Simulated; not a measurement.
# Angle-resolved view of the (111) face of rock-salt LuP (6-atom slab), part 3 of 4

Aim: the bands that angle-resolved photoemission would see on the (111) face of rock-salt LuP (6-atom slab), and the vacuum level.

DFT, PBEsol, plane-wave PAW, default files, scalar-relativistic (the session's first sound run).

So far. Step 2 (The crystal that the slab is cut from): The run ends at a pressure of -3.63 GPa.

## 4. Bands by layer (continued)

How the area divides among the shells (%):

| shell | 21.2 eV | 150 eV | 900 eV | 1486.7 eV | 5950 eV |
| --- | --- | --- | --- | --- | --- |
| Lu 5p | 0.0 | 1.8 | 7.2 | 15.0 | 69.2 |
| Lu 5d | 65.9 | 0.2 | 0.9 | 1.7 | 3.0 |
| Lu 4f | 14.3 | 93.2 | 90.4 | 81.4 | 24.1 |
| P 3s | 1.4 | 1.4 | 0.9 | 1.3 | 2.7 |
| P 3p | 17.8 | 3.2 | 0.6 | 0.5 | 0.2 |

Cross sections used, in Mb an electron:

| shell | 21.2 eV | 150 eV | 900 eV | 1486.7 eV | 5950 eV |
| --- | --- | --- | --- | --- | --- |
| Lu 5p | - | 0.035 | 0.0045 | 0.0022 | 1.6e-4 |
| Lu 5d | 3.4 | 0.0051 | 0.0018 | 7.5e-4 | 2.3e-5 |
| Lu 4f | 0.092 | 0.52 | 0.030 | 0.0063 | 3.5e-5 |
| P 3s | 0.075 | 0.054 | 0.0022 | 7.5e-4 | 2.4e-5 |
| P 3p | 0.40 | 0.052 | 7.2e-4 | 1.6e-4 | 1.5e-6 |

Regions along c: top from 12.5 to 18.7 Å, middle from 9.4 to 12.5 Å, bottom from 3.0 to 9.4 Å.

States with weight above 0.08 nearest the zero at K of the zone, within the window kept, -5.8 to 2.7 eV (levels that the program groups as degenerate share a row):

| E (eV) | weight, total | weight, top | weight, middle | weight, bottom |
| --- | --- | --- | --- | --- |
| -2.78 | 1.00 | 0.65 | 0.31 | 0.04 |
| -2.28 | 1.00 | 0.05 | 0.47 | 0.48 |
| -1.55 | 1.00 | 0.02 | 0.17 | 0.81 |
| -1.15 | 1.00 | 0.01 | 0.12 | 0.87 |
| -0.38 | 1.00 | 0.01 | 0.06 | 0.94 |
| 0.24 | 1.00 | 0.98 | 0.02 | 0.00 |
| 0.88 | 1.00 | 0.86 | 0.12 | 0.01 |
| 1.98 | 1.00 | 0.68 | 0.25 | 0.07 |
| 2.49 | 1.00 | 0.94 | 0.05 | 0.00 |
| 2.49 | 1.00 | 0.30 | 0.57 | 0.13 |

States with weight above 0.08 nearest the zero at Γ of the zone, within the window kept, -5.8 to 2.7 eV (levels that the program groups as degenerate share a row):

| E (eV) | weight, total | weight, top | weight, middle | weight, bottom |
| --- | --- | --- | --- | --- |
| -2.89 | 1.00 | 0.32 | 0.29 | 0.40 |
| -2.54 | 2.00 | 1.21 | 0.71 | 0.08 |
| -1.38 | 2.00 | 0.58 | 0.91 | 0.52 |
| -0.76 | 1.00 | 0.47 | 0.15 | 0.38 |
| 0.04 | 1.00 | 0.58 | 0.15 | 0.27 |
| 0.45 | 2.00 | 0.17 | 0.42 | 1.41 |
| 1.33 | 2.00 | 1.15 | 0.68 | 0.17 |
| 1.67 | 1.00 | 0.47 | 0.36 | 0.17 |
| 2.45 | 1.00 | 0.24 | 0.56 | 0.20 |
| 2.57 | 2.00 | 0.74 | 0.71 | 0.55 |

States with weight above 0.08 nearest the zero at M of the zone, within the window kept, -5.8 to 2.7 eV (levels that the program groups as degenerate share a row):

| E (eV) | weight, total | weight, top | weight, middle | weight, bottom |
| --- | --- | --- | --- | --- |
| -2.62 | 1.00 | 0.07 | 0.52 | 0.41 |
| -2.61 | 1.00 | 0.74 | 0.24 | 0.02 |
| -1.76 | 1.00 | 0.16 | 0.28 | 0.56 |
| -1.74 | 1.00 | 0.15 | 0.69 | 0.15 |
| -0.92 | 1.00 | 0.12 | 0.21 | 0.67 |
| 0.04 | 1.00 | 0.00 | 0.06 | 0.94 |
| 0.11 | 1.00 | 0.36 | 0.20 | 0.45 |
| 0.39 | 1.00 | 0.92 | 0.04 | 0.04 |
| 1.58 | 1.00 | 0.36 | 0.29 | 0.35 |
| 1.80 | 1.00 | 0.90 | 0.09 | 0.01 |

The largest force component on a free atom is 0.021 eV/Å, so the atoms are at rest for these settings too. At the Fermi level the DOS is 6.48 states/eV a cell, and on the broadened curves Lu 5d holds 43 % of the total there.

## 5. With spin–orbit coupling

This step: DFT, PBEsol, plane-wave PAW, default files, with spin-orbit coupling.

Spin–orbit coupling splits and shifts levels of heavy atoms, so the bands are solved again with spinors.

Input file input.yaml:

```yaml
crystal:
  lattice:
    - [3.9058563104, 0.0, 0.0]
    - [1.9529281552, 3.3825707883, 0.0]
    - [0.0, 0.0, 21.9727958075]
  atoms:
    - { symbol: Lu, position: [0.0, 0.0, 0.6679761266] }
    - { symbol: P, position: [0.6666666667, 0.6666666667, 0.6049464356] }
    - { symbol: Lu, position: [0.3333333333, 0.3333333333, 0.5302325435] }
    - { symbol: P, position: [0.0, 0.0, 0.4636187829] }
    - { symbol: Lu, position: [0.6666666667, 0.6666666667, 0.391145453] }
    - { symbol: P, position: [0.3333333333, 0.3333333333, 0.318575754] }
kpoints:
  mp_grid: { grid: [12, 12, 1] }
  band_path:
    path:
      - [0.6666666666667, 0.3333333333333, 0.0]
      - [0.0, 0.0, 0.0]
      - [0.5, 0.0, 0.0]
      - [0.6666666666667, 0.3333333333333, 0.0]
    npoints: 20
scf:
  occupations: { method: fermi_dirac, width: 0.05 }
  n_extra_bands: 18
hamiltonian:
  xc: pbesol
  pseudopotentials: { kind: paw_fr }
output:
  forces: true
  write_potential: true
  volumetric_format: []
  fatbands: true
efield:
  axis: 3
  dipole_correction: true
magnetization:
  noncollinear: true
  spin_orbit: true
```

Started as:

```
$ dft run input.yaml --threads 4 --pin off --max-ram 12288MiB --backend cpu --events-out ev --progress --plain --runs-dir out
```

Numbers of over 12 decimals in the logs are rounded to 6 here.

The log of the run:

```text
[...]
non-collinear run that drives no moment, with spin-orbit: no starting moment large enough to seed its density (crystal.atoms[].spin), no starting occupations that ask for one, no magnetisation constraint and no magnetic field, so the semilocal B_xc is pinned to zero
Crystal: 6 atoms, lattice volume = 290.301 Å³
Basis set: ecut = 420 eV, 5761 PW (Γ), exchange–correlation on 54×54×300 points (8 copies of the dense FFT grid, shifted against one another)
Bands: 108, of which v1, the nominal top of the filled ones, is band 90 counted from 1 (89 counted from 0)
Symmetry: 6 space group operations + 6 with time reversal
[...]
k-points: 19 of 144 (time reversal used)
Projection manifold: j_resolved (fully-relativistic pseudo-atomic orbitals)
[...]
SCF iter   1: F=—  HF=-46113.212579 eV  |F-HF|=—  |Δ(HF+E_count)|=         —  Δρ=3.31e-2  dr2=4.50e1  dr2_m=0.00e0 (ungated)  ethr=3.10e-3  |M|=0.00e0 ∫|m|=0.00e0 μB  |m|>n=0.0e0 m-floor=0.0e0 τ_xc=0.0e0  β_m=1.00  p=0.000 e·Å  D=6.59e-8 V/Å  ΔV_dip=-0.00 eV  dr2_dipole=2.73e1  V_vac-E_F(+/−)=6.85/6.85 eV  ⟨swp⟩=8.1  Hψ=11359  notcnv=0  defer=34
[...]
spin=Noncollinear: LDOS preconditioning applied to the charge; magnetization (m_x, m_y, m_z) channels mix plain (no charge-response kernel on spin).
SCF iter   2: F=—  HF=-46313.130528 eV  |F-HF|=—  |Δ(HF+E_count)|=    2.00e2  Δρ=7.87e-1  dr2=1.54e4  dr2_m=0.00e0 (ungated)  ethr=3.10e-3  |M|=0.00e0 ∫|m|=0.00e0 μB  |m|>n=0.0e0 m-floor=0.0e0 τ_xc=0.0e0  β_m=0.09  p=1.859 e·Å  D=1.16e0 V/Å  ΔV_dip=-25.46 eV  dr2_dipole=1.33e4  V_vac-E_F(+/−)=-13.42/12.05 eV  ⟨swp⟩=35.4  Hψ=54012  notcnv=0  defer=225  recentre
[...]
SCF iter  21: F=-46109.650486 eV  HF=-46109.650487 eV  |F-HF|=1.08e-7  |Δ(HF+E_count)|=   4.50e-8  Δρ=3.86e-6  dr2=4.90e-8  dr2_m=0.00e0 (ungated)  ethr=1.11e-10  |M|=0.00e0 ∫|m|=0.00e0 μB  |m|>n=0.0e0 m-floor=0.0e0 τ_xc=0.0e0  p=0.161 e·Å  D=1.00e-1 V/Å  ΔV_dip=-2.21 eV  dr2_dipole=1.34e-8  V_vac-E_F(+/−)=3.99/6.20 eV  ⟨swp⟩=13.3  Hψ=22124  notcnv=0
[...]
SCF 1 converged in 21 iterations: F = -46109.650486 eV  dr2 = 4.90e-8
[...]
SCF converged after 21 iterations
Magnetization: |M| = 0.0000 μB,  M = (+0.0000, +0.0000, +0.0000) μB
Absolute magnetization: 0.0000 μB (∫|m|)
  site 0: m = (+0.0000, +0.0000, +0.0000) μB, |m| = 0.0000 μB  (R = 1.09 Å)
  site 1: m = (+0.0000, +0.0000, +0.0000) μB, |m| = 0.0000 μB  (R = 1.09 Å)
  site 2: m = (+0.0000, +0.0000, +0.0000) μB, |m| = 0.0000 μB  (R = 1.11 Å)
  site 3: m = (+0.0000, +0.0000, +0.0000) μB, |m| = 0.0000 μB  (R = 1.11 Å)
  site 4: m = (+0.0000, +0.0000, +0.0000) μB, |m| = 0.0000 μB  (R = 1.14 Å)
  site 5: m = (+0.0000, +0.0000, +0.0000) μB, |m| = 0.0000 μB  (R = 1.14 Å)
Free energy (F): -46109.650486 eV
[...]
Internal energy: -46109.598856 eV  (E = F + TS)
E sigma→0 (E₀):  -46109.624671 eV
Entropy (-TS):   -0.051631 eV (-8.605 meV/atom)
Fermi energy:    2.715567 eV
Dipole field:    D = 0.100615 V/Å  (p = 0.161417 e·Å, saw-weighted, corrected)
Work function:   Φ+ = 3.9924 eV   Φ− = 6.2039 eV
[...]
--- Forces (eV/Å), atoms counted from 1 ---
  atom   1  Lu     0.00000000     0.00000000    -0.01694282
  atom   2  P     -0.00000000     0.00000000     0.00946683
  atom   3  Lu    -0.00000000     0.00000000    -0.01235029
  atom   4  P      0.00000000     0.00000000     0.00209720
  atom   5  Lu    -0.00000000     0.00000000    -0.60807473
  atom   6  P      0.00000000     0.00000000     0.62584380
  max |Σ_I F_I| component: 4.00e-5 eV/Å
--- Band table (eV; the first three rows and the last of 19) ---
  k-point 0: bands = [... 86 lower, 2.7559, 2.7559, 3.1559, 3.1559, 3.1825, 3.1825, 4.0075, 4.0075, ... 14 higher]
  k-point 1: bands = [... 86 lower, 2.5185, 2.5189, 3.0584, 3.0925, 3.1349, 3.1499, 3.8482, 3.8603, ... 14 higher]
  k-point 2: bands = [... 86 lower, 2.3236, 2.3626, 2.8152, 2.8770, 2.9791, 3.0078, 3.4588, 3.5091, ... 14 higher]
  k-point 18: bands = [... 86 lower, 1.5481, 1.6027, 2.3290, 2.3650, 2.9251, 2.9761, 3.5447, 3.6629, ... 14 higher]
```

Wall time 3.1 min (4 threads of Intel Xeon 6975P-C (Granite Rapids), shared host); peak memory 3 GiB; 12 min of CPU time.

Numbers from this step:

```
free energy               : -46109.6505 eV
energy at zero smearing   : -46109.6247 eV
smearing term TS          : 0.05163 eV
Fermi energy              : 2.716 eV
work function, upper face : 3.994 eV
work function, lower face : 6.203 eV
```

The electronic bands at the labelled points (eV, zero at the Fermi level; # counts the bands kept):

| point | #28 | #29 | #30 | #31 | #32 | #33 | #34 | #35 |
| --- | --- | --- | --- | --- | --- | --- | --- | --- |
| K | -1.17 | -1.11 | -0.39 | -0.35 | 0.21 | 0.26 | 0.83 | 0.95 |
| halfway | -0.46 | -0.46 | -0.23 | -0.13 | -0.08 | 0.00 | 0.55 | 0.64 |
| Γ | 0.04 | 0.04 | 0.44 | 0.44 | 0.47 | 0.47 | 1.29 | 1.29 |
| halfway | -0.44 | -0.42 | -0.25 | -0.21 | 0.14 | 0.17 | 0.49 | 0.54 |
| M | -0.91 | -0.91 | 0.01 | 0.01 | 0.15 | 0.15 | 0.39 | 0.39 |
| halfway | -0.80 | -0.71 | -0.45 | -0.40 | 0.12 | 0.15 | 0.60 | 0.65 |
| K | -1.17 | -1.11 | -0.39 | -0.35 | 0.21 | 0.26 | 0.83 | 0.95 |

Of the projections kept (layer 1, layer 2, layer 3, middle, remaining atoms, not projected), the largest for each band there; the rest of the weight can lie on other orbitals:

| point | #28 | #29 | #30 | #31 | #32 | #33 | #34 | #35 |
| --- | --- | --- | --- | --- | --- | --- | --- | --- |
| K | remaining atoms 0.86 | remaining atoms 0.86 | remaining atoms 0.94 | remaining atoms 0.95 | layer 1 0.91 | layer 1 0.92 | layer 1 0.82 | layer 1 0.83 |
| Γ | layer 1 0.45 | layer 1 0.45 | remaining atoms 0.67 | remaining atoms 0.67 | remaining atoms 0.71 | remaining atoms 0.71 | layer 1 0.42 | layer 1 0.42 |
| M | remaining atoms 0.71 | remaining atoms 0.71 | remaining atoms 0.80 | remaining atoms 0.80 | remaining atoms 0.49 | remaining atoms 0.49 | layer 1 0.67 | layer 1 0.67 |
| K | remaining atoms 0.86 | remaining atoms 0.86 | remaining atoms 0.94 | remaining atoms 0.95 | layer 1 0.91 | layer 1 0.92 | layer 1 0.82 | layer 1 0.83 |

The two runs compared:

| quantity | this run | base run | difference |
| --- | --- | --- | --- |
| work function, upper face (eV) | 3.9935 | 3.9914 | 0.00210 |
| work function, lower face (eV) | 6.2026 | 6.1989 | 0.00370 |

Of the bands kept, 6 cross the Fermi level on this path (spinor bands, one electron each).

## 6. A slab without images along the normal

This step: DFT, PBEsol, plane-wave PAW, default files, scalar-relativistic.

Cutting the Coulomb interaction along the normal removes the images by another route.

Input file input.yaml:

```yaml
crystal:
  lattice:
    - [3.9058563104, 0.0, 0.0]
    - [1.9529281552, 3.3825707883, 0.0]
    - [0.0, 0.0, 21.9727958075]
  atoms:
    - { symbol: Lu, position: [0.0, 0.0, 0.6679761266] }
    - { symbol: P, position: [0.6666666667, 0.6666666667, 0.6049464356] }
    - { symbol: Lu, position: [0.3333333333, 0.3333333333, 0.5302325435] }
    - { symbol: P, position: [0.0, 0.0, 0.4636187829] }
    - { symbol: Lu, position: [0.6666666667, 0.6666666667, 0.391145453] }
    - { symbol: P, position: [0.3333333333, 0.3333333333, 0.318575754] }
  periodic: [true, true, false]
kpoints:
  mp_grid: { grid: [12, 12, 1] }
scf:
  occupations: { method: fermi_dirac, width: 0.05 }
  n_extra_bands: 9
hamiltonian:
  xc: pbesol
  pseudopotentials: { kind: paw }
output:
  forces: true
  write_potential: true
  volumetric_format: []
  dos:
    projected: true
    de: 0.05
    e_range: [-30, 12]
    method: { smearing: { sigma: 0.15, scheme: gaussian } }
```

The log of the run:

```text
Warning: crystal.periodic: the lattice vector that does not repeat stood 0.000° off the slab's normal, 21.973 Å along it as the deck builds it. The run solves the slab on a vector along the normal, 39.155 Å long, with every atom where it was (on the deck's vector they left 14.30 Å outside them, and the widest stretch free of ions among them is 1.64 Å). A fractional position that the run reports is one of the run's ce [...]
crystal.periodic: the lattice vector that does not repeat stood 0.000° off the slab's normal, 21.973 Å along it as the deck builds it. The run solves the slab on a vector along the normal, 39.155 Å long, with every atom where it was (on the deck's vector they left 14.30 Å outside them, and the widest stretch free of ions among them is 1.64 Å). A fractional position that the run reports is one of the run's cell, which [...]
[...]
Crystal: 6 atoms, lattice volume = 517.304 Å³
Basis set: ecut = 420 eV, 10259 PW (Γ), exchange–correlation on 54×54×540 points (8 copies of the dense FFT grid, shifted against one another)
Bands: 54, of which v1, the nominal top of the filled ones, is band 45 counted from 1 (44 counted from 0)
Symmetry: 6 space group operations
[...]
k-points: 19 of 144 (time reversal used)
[...]
SCF iter   1: F=—  HF=-46059.361327 eV  |F-HF|=—  |Δ(HF+E_count)|=         —  Δρ=2.75e-3  dr2=9.68e-2  ethr=1.77e-3  ⟨swp⟩=11.6  Hψ=6589  notcnv=0  defer=12
[...]
SCF iter  10: F=-46059.340970 eV  HF=-46059.340970 eV  |F-HF|=1.68e-7  |Δ(HF+E_count)|=   3.69e-7  Δρ=3.38e-6  dr2=6.97e-8  ethr=1.11e-10  ⟨swp⟩=27.6  Hψ=14719  notcnv=0
SCF 1 converged in 10 iterations: F = -46059.340970 eV  dr2 = 6.97e-8
[...]
SCF converged after 10 iterations
Free energy (F): -46059.340970 eV
[...]
Internal energy: -46059.288347 eV  (E = F + TS)
E sigma→0 (E₀):  -46059.314659 eV
Entropy (-TS):   -0.052623 eV (-8.770 meV/atom)
Fermi energy:    -5.096220 eV
[...]
--- Forces (eV/Å), atoms counted from 1 ---
  atom   1  Lu     0.00000000    -0.00000000     0.01541929
  atom   2  P      0.00000000    -0.00000000     0.00948657
  atom   3  Lu    -0.00000000    -0.00000000    -0.02100409
  atom   4  P      0.00000000    -0.00000000     0.00853515
  atom   5  Lu    -0.00000000    -0.00000000    -0.61366015
  atom   6  P     -0.00000000    -0.00000000     0.60119703
  max |Σ_I F_I| component: 2.62e-5 eV/Å
--- Band table (eV; the first three rows and the last of 19) ---
  k-point 0: bands = [... 41 lower, -6.4731, -5.8530, -5.0616, -4.6439, -4.6439, -3.7694, -3.7694, -3.4251, ... 5 higher]
  k-point 1: bands = [... 41 lower, -6.5052, -5.7126, -5.2993, -4.7149, -4.6950, -3.9471, -3.7401, -3.5161, ... 5 higher]
  k-point 2: bands = [... 41 lower, -6.5950, -5.9073, -5.4721, -4.9676, -4.8212, -4.3362, -3.6234, -3.5202, ... 5 higher]
  k-point 18: bands = [... 41 lower, -7.3734, -6.6429, -6.2417, -5.4708, -4.8605, -4.2179, -3.1123, -2.6092, ... 5 higher]
  the weakly bound empty levels are not read free of the cell's end (no_gap_told)
```

It took 12 s on 4 threads; peak memory 1.2 GiB; 46 s of CPU time.

This step gave:

```
free energy               : -46059.3410 eV
energy at zero smearing   : -46059.3147 eV
smearing term TS          : 0.05262 eV
Fermi energy              : -5.096 eV
work function, lower face : 6.199 eV
```

Simulated valence spectra by photon energy, shown to 13 eV, since a deeper line would dwarf them at some energies; the 100 % can be that line's tail at the edge; this run's widths, added to any smearing of the DOS itself: Gaussian 0.1 eV, Lorentzian 0.1 eV plus 0.03 an eV of depth. Intensity against binding energy, zero at the Fermi level; values in % of the maximum within 13 eV:

| binding energy (eV) | 21.2 eV | 150 eV | 1486.7 eV | 2150 eV | 8047.8 eV |
| --- | --- | --- | --- | --- | --- |
| -1.0 | 1.18 | 0.0774 | 0.141 | 0.162 | 0.399 |
| -0.5 | 2.79 | 0.0934 | 0.181 | 0.214 | 0.596 |
| 0.0 | 66.3 | 0.201 | 0.754 | 1.15 | 6.27 |
| 0.5 | 48.0 | 0.214 | 0.781 | 1.18 | 6.58 |
| 1.0 | 19.0 | 0.195 | 0.549 | 0.755 | 3.21 |
| 1.5 | 39.7 | 0.350 | 0.936 | 1.30 | 5.35 |
| 2.0 | 37.0 | 0.474 | 1.07 | 1.40 | 4.98 |
| 2.5 | 96.1 | 1.02 | 1.93 | 2.55 | 8.96 |
| 3.0 | 73.7 | 1.14 | 2.35 | 2.93 | 8.46 |
| 3.5 | 33.2 | 1.31 | 3.94 | 4.64 | 9.00 |
| 4.0 | 44.6 | 4.42 | 29.1 | 34.7 | 55.6 |
| 4.5 | 46.0 | 13.6 | 46.1 | 51.4 | 68.8 |
| 5.0 | 34.3 | 11.0 | 23.8 | 25.8 | 33.2 |
| 5.5 | 38.5 | 55.6 | 56.8 | 57.0 | 57.8 |
| 6.0 | 24.1 | 36.3 | 36.6 | 36.6 | 37.0 |
| 6.5 | 3.95 | 4.60 | 4.96 | 5.04 | 5.60 |
| 7.0 | 1.97 | 1.71 | 1.96 | 2.02 | 2.62 |
| 7.5 | 1.54 | 0.895 | 1.09 | 1.16 | 1.98 |
| 8.0 | 2.35 | 0.560 | 0.804 | 0.945 | 3.41 |
| 8.5 | 4.49 | 0.399 | 0.802 | 1.12 | 7.17 |
| 9.0 | 3.67 | 0.302 | 0.545 | 0.722 | 3.95 |
| 9.5 | 11.4 | 0.305 | 0.742 | 1.10 | 7.15 |
| 10.0 | 23.7 | 0.437 | 1.01 | 1.55 | 10.5 |
| 10.5 | 19.9 | 0.412 | 0.832 | 1.25 | 8.28 |
| 11.0 | 6.51 | 0.237 | 0.440 | 0.640 | 4.32 |
| 11.5 | - | 0.136 | 0.236 | 0.323 | 1.97 |
| 12.0 | - | 0.0916 | 0.151 | 0.193 | 1.00 |
| 12.5 | - | 0.0740 | 0.121 | 0.153 | 0.789 |

The planar mean, electrostatic potential oscillates, so the rows of the table below give means over windows of 1.6 Å about each position, cut where the curve ends. Its maxima inside the range that stand out by 2 % of the span (Å: eV): 7.7: -3.21, 9.4: -3.94, 10.9: -5.63, 12.6: -3.94, 13.8: -7.29. Its minima: 7.1: -6.15, 8.6: -11.8, 10.2: -7.73, 11.6: -12.5, 13.3: -8.52, 14.6: -13.4.

From the Fermi level. Table of planar mean, electrostatic potential by z; means over each step:

| z (Å) | planar mean, electrostatic potential (eV) |
| --- | --- |
| 0.80 | 6.20 |
| 2.40 | 6.20 |
| 4.00 | 6.19 |
| 5.60 | 4.93 |
| 7.20 | -4.23 |
| 8.80 | -8.26 |
| 10.40 | -6.61 |
| 12.00 | -8.52 |
| 13.60 | -8.08 |
| 15.20 | -7.16 |
| 16.80 | 2.96 |
| 18.40 | 3.95 |
| 20.00 | 3.99 |
| 21.60 | 3.99 |
| 23.20 | 3.99 |
| 24.80 | 3.99 |
| 26.40 | 3.99 |
| 28.00 | 3.99 |
| 29.60 | 4.18 |
| 31.20 | 5.99 |
| 32.80 | 6.20 |
| 34.40 | 6.20 |
| 36.00 | 6.20 |
| 37.60 | 6.20 |

Spectra as before, but with a recipe of its own (widths, and in some runs the light), which changes peak heights and what is resolved: Gaussian 0.1 eV, Lorentzian 0.1 eV plus 0.03 times the binding energy, unpolarised light, analyser at 90°, emission 75° from the normal, Fermi edge at 77 K; some photon energies differ too.

The two runs compared:

| quantity | this run | base run | difference |
| --- | --- | --- | --- |
| work function, upper face (eV) | 3.9936 | 3.9914 | 0.00220 |
| work function, lower face (eV) | 6.1988 | 6.1989 | -1.0e-4 |
| DOS at the Fermi level (states/eV/cell) | 6.4777 | 6.4776 | 1.0e-4 |

The work function move by 0.00 eV at most against the base run, and the converged energy is the same to the last digits.

(Part 3 of 4 ends here.)

[Logs are printed without paths, hosts, clocks, repeated set-up lines and the standing remarks that a program may print on its own settings, such as how far it seeks lower states.]

[Hosts, paths, dates, database ids (printed as entryN), source tags and the programs' standing remarks are cut or masked in the printed files.]

[Maps of the electrostatic potential energy from the program leave out the sawtooth potential of an applied field or a dipole correction, so their vacuum need not be flat; work functions include it.]
